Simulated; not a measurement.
# MgCl2 (model structure): convergence and level of theory in optics, part 2 of 2

Aim: to see which settings the spectrum of MgCl2 (model structure) depends on, and what each costs. The cell was made here by substitution or stacking, whether or not such a phase is known.

DFT, PBE, plane-wave PAW, default files, scalar-relativistic, independent-particle optical response without local fields.

So far. Step 4 (Functional LDA): The static polarisability goes from 0.777 to 0.824 Å, the least direct gap goes from 5.39 to 5.10 eV and the onset goes from 5.39 to 5.10 eV, at about the same cost. Step 5 (Spin-orbit coupling): The static polarisability stays at 0.777 Å, the least direct gap goes from 5.39 to 5.37 eV and the onset goes from 5.39 to 5.38 eV, at 4.9 times the base run's time.

**7. Scissors of 1.5 eV**

The gap is opened by hand; the transitions move up and the static response falls.

input.yaml reads:

```yaml
crystal:
  lattice:
    - [3.8987323483, 0.0, 0.0]
    - [0.0, 3.8987323483, 0.0]
    - [0.0, 0.0, 17.7]
  atoms:
    - { symbol: Cl, position: [0.5, 0.0, 0.4238429944] }
    - { symbol: Cl, position: [0.0, 0.5, 0.5761570056] }
    - { symbol: Mg, position: [0.0, 0.0, 0.5] }
kpoints:
  mp_grid: { grid: [7, 7, 1] }
scf:
  occupations: { method: fixed }
hamiltonian:
  xc: pbe
  pseudopotentials: { kind: paw }
output:
  optics:
    e_range: [0, 10]
    de: 0.05
    sigma: 0.15
    scissors: 1.5
    nscf_kmesh: { grid: [12, 12, 1] }
    bands: { spectra_wanted_up_to: 10 }
```

Launch:

```
dft run input.yaml --threads 4 --pin off --max-ram 8192MiB --backend cpu --events-out ev --progress --plain --runs-dir out
```

Numbers of over 12 decimals in the logs are rounded to 6 here.

What it wrote:

```text
[...]
Crystal: 3 atoms, lattice volume = 269.042 Å³
Basis set: ecut = 420 eV, 5291 PW (Γ)
Bands: 16, of which v1, the nominal top of the filled ones, is band 12 counted from 1 (11 counted from 0)
[...]
k-points: 10 of 49
[...]
SCF 1 converged in 9 iterations: F = -4088.160739 eV  dr2 = 7.47e-12
[...]
SCF converged after 9 iterations
Free energy (F): -4088.160739 eV
[...]
Fermi energy:    -5.504158 eV
[...]
(head of the table of spectra)
# eps_inf(xx yy zz) = 1.479583 1.479583 1.463993
# eps_inf_bands = all
# eps_inf_summed_bands(xx yy zz) = 1.413516 1.413516 1.392314
# eps_inf_completed(xx yy zz) = 1.479583 1.479583 1.463993
# k_sum = mesh_cells
# eps2_relative_error = 0.0093
# eps_inf_relative_error = 0.0066
# f_sum_n_eff(xx yy zz) = 9.268819 9.268819 9.025526 of n_electrons = 24.000000
# f_sum_n_eff_momentum_only(xx yy zz) = 11.725778 11.725778 11.440980
# n_bands = 26
# n_bands_set_by = photon_energy
# valid_up_to_ev = 13.178024
# evaluated_top_ev = 89.300000
# all_electron_strengths = true
# band_completion = completed
# lanczos_steps = 11
# wanted_up_to_ev = 10.000000
# change_inside_cells = 0.0010 (estimated)
```

It took 8.2 s on 4 threads of Intel Xeon 6975P-C (Granite Rapids), shared host; peak memory 0.77 GiB; 30 s of CPU time.

Numbers from this step:

```
static polarisability along x                         : 0.6755 Å
onset (0.5 % absorbance, or the direct gap if higher) : 6.889 eV
strongest absorbance peak                             : 9.553 eV
peak absorbance                                       : 10.91 %
least direct gap on the mesh                          : 6.889 eV
bands summed                                          : 26
spectra valid up to                                   : 13.18 eV
program's estimate of the k-sum error in Im epsilon   : 0.93 %
electrons in the f-sum                                : 9.269
```

The runs together. The absorbance of the free sheet by photon energy; read off at these points:

```
photon energy (eV)  base run (%)  scissors of 1.5 eV (%)
             5.000        1.4e-4                       0
             5.250         0.107                       0
             5.500         0.869                       0
             5.750         0.927                       0
             6.000         0.880                       0
             6.250         0.899                       0
             6.500          1.41                  1.9e-4
             6.750          2.35                   0.137
             7.000          2.56                    1.10
             7.250          3.06                    1.17
             7.500          4.83                    1.10
             7.750          8.02                    1.11
             8.000          9.29                    1.72
             8.050          9.37                    2.05
             8.250          8.92                    2.86
             8.500          7.23                    3.09
             8.750          7.14                    3.66
             9.000          8.86                    5.73
             9.200          11.2                    8.88
             9.250          11.0                    9.42
             9.500          6.50                    10.8
             9.550          6.28                    10.9
             9.750          6.98                    10.4
            10.000          9.14                    8.39
```

The static polarisability goes from 0.777 to 0.676 Å, the least direct gap goes from 5.39 to 6.89 eV and the onset goes from 5.39 to 6.89 eV, at about the same cost.

**8. Sum at the mesh points, 12×12×1**

Without k·p interpolation the sum runs over the mesh points alone, as most programs do it; it is cheaper and noisier.

Changes to input.yaml since step 7:

```diff
@@ -21,4 +21,4 @@
     sigma: 0.15
-    scissors: 1.5
     nscf_kmesh: { grid: [12, 12, 1] }
+    kdotp_interpolation: "off"
     bands: { spectra_wanted_up_to: 10 }
```

What it wrote:

```text
[...]
Crystal: 3 atoms, lattice volume = 269.042 Å³
Basis set: ecut = 420 eV, 5291 PW (Γ)
Bands: 16, of which v1, the nominal top of the filled ones, is band 12 counted from 1 (11 counted from 0)
[...]
k-points: 10 of 49
[...]
SCF 1 converged in 9 iterations: F = -4088.160739 eV  dr2 = 7.47e-12
[...]
SCF converged after 9 iterations
Free energy (F): -4088.160739 eV
[...]
Fermi energy:    -5.504158 eV
[...]
(head of the table of spectra)
# eps_inf(xx yy zz) = 1.551817 1.551817 1.532020
# eps_inf_bands = all
# eps_inf_summed_bands(xx yy zz) = 1.506054 1.506054 1.487039
# eps_inf_completed(xx yy zz) = 1.551817 1.551817 1.532020
# k_sum = mesh_points (output.optics.kdotp_interpolation: off)
# eps_inf_relative_error = 0.0048
# f_sum_n_eff(xx yy zz) = 10.467112 10.467112 10.554415 of n_electrons = 24.000000
# f_sum_n_eff_momentum_only(xx yy zz) = 13.308428 13.308428 13.470646
# n_bands = 31
# n_bands_set_by = photon_energy
# valid_up_to_ev = 14.020696
# evaluated_top_ev = 90.100000
# all_electron_strengths = true
# band_completion = completed
# lanczos_steps = 9
# wanted_up_to_ev = 10.000000
```

Elapsed: 5.8 s, on 4 threads; peak memory 0.65 GiB; 21 s of CPU time.

This step gave:

* static polarisability along x: 0.7772 Å
* least direct gap on the mesh: 5.389 eV
* bands summed: 31
* spectra valid up to: 14.02 eV
* electrons in the f-sum: 10.47

The sum runs over mesh points 0.13 Å⁻¹ apart with no interpolation, so peaks are partly noise of the mesh and static values carry its error.

The absorbance of the free sheet has structure finer than the step of the table below, so its rows give means over 0.5 eV, whole bins alone (the curve runs from 0 to 10 eV). Peaks (eV: height): base run 8.05: 9.37, 9.20: 11.2; sum at the mesh points, 12×12×1 8.25: 9.88, 9.20: 11.0.

The runs together. The absorbance of the free sheet by photon energy; means over each step:

```
photon energy (eV)  base run (%)  sum at the mesh points, 12×12×1 (%)
               4.5             0                                    0
               5.0        0.0114                               0.0125
               5.5         0.710                                0.717
               6.0         0.893                                0.885
               6.5          1.51                                 1.47
               7.0          2.61                                 2.62
               7.5          5.14                                 5.17
               8.0          8.97                                 9.01
               8.5          7.57                                 7.40
               9.0          9.11                                 9.27
               9.5          7.58                                 7.52
```

The static polarisability stays at 0.777 Å and the least direct gap stays at 5.39 eV, in 65 % of the base run's time.

**9. The ladder**

Missteps, static runs and runs along another axis are left out of this table.

Times are for 4 threads of Intel Xeon 6975P-C (Granite Rapids), shared host. The runs compared:

```
no.                                                run  static polarisability along x (Å)  least direct gap on the mesh (eV)   time  memory (GiB)
  1                                           spectrum                             0.7769                              5.389    9 s          0.82
  2                                     functional LDA                             0.8242                              5.097  9.4 s          0.81
  3                                spin-orbit coupling                             0.7771                              5.369   44 s           1.7
  4                                 scissors of 1.5 eV                             0.6755                              6.889  8.2 s          0.77
  5  sum at the mesh points, 12×12×1 (k not converged)                             0.7772                              5.389  5.8 s          0.65
```

**10. Outcome**

```
static polarisability along x                         : 0.777 Å
onset (0.5 % absorbance, or the direct gap if higher) : 5.39 eV
strongest absorbance peak                             : 9.21 eV
peak absorbance                                       : 11.2 %
```

What this shows: The static polarisability, missteps apart, moves most in “scissors of 1.5 eV” (-13 %) and “functional LDA” (+6 %). It changes by under 1 % in “sum at the mesh points, 12×12×1” and “spin-orbit coupling”. In the base run the highest peak of the absorbance is 11.2 % of normally incident light, at 9.21 eV (E ∥ x, up to 10 eV). Across the runs of step 9 the static polarisability along x runs from 0.676 Å (scissors of 1.5 eV) to 0.824 Å (functional LDA), while the wall time spans a factor of 7.5. Excitons and phonon-assisted transitions are missing, and so are local fields; PBE gaps are as a rule too small, which pulls the onset down and the polarisability up. In the base run ε includes the program's bounded estimate of what the bands above those summed add. In the base run the cell is 17.7 Å high, and the in-plane polarisability is (ε − 1) times that height over 4π; a run in another cell uses its own height.

[Logs are printed without paths, hosts, clocks, repeated set-up lines and the standing remarks that a program may print on its own settings, such as how far it seeks lower states.]

[Hosts, paths, dates, database ids (printed as entryN), source tags and the programs' standing remarks are cut or masked in the printed files.]
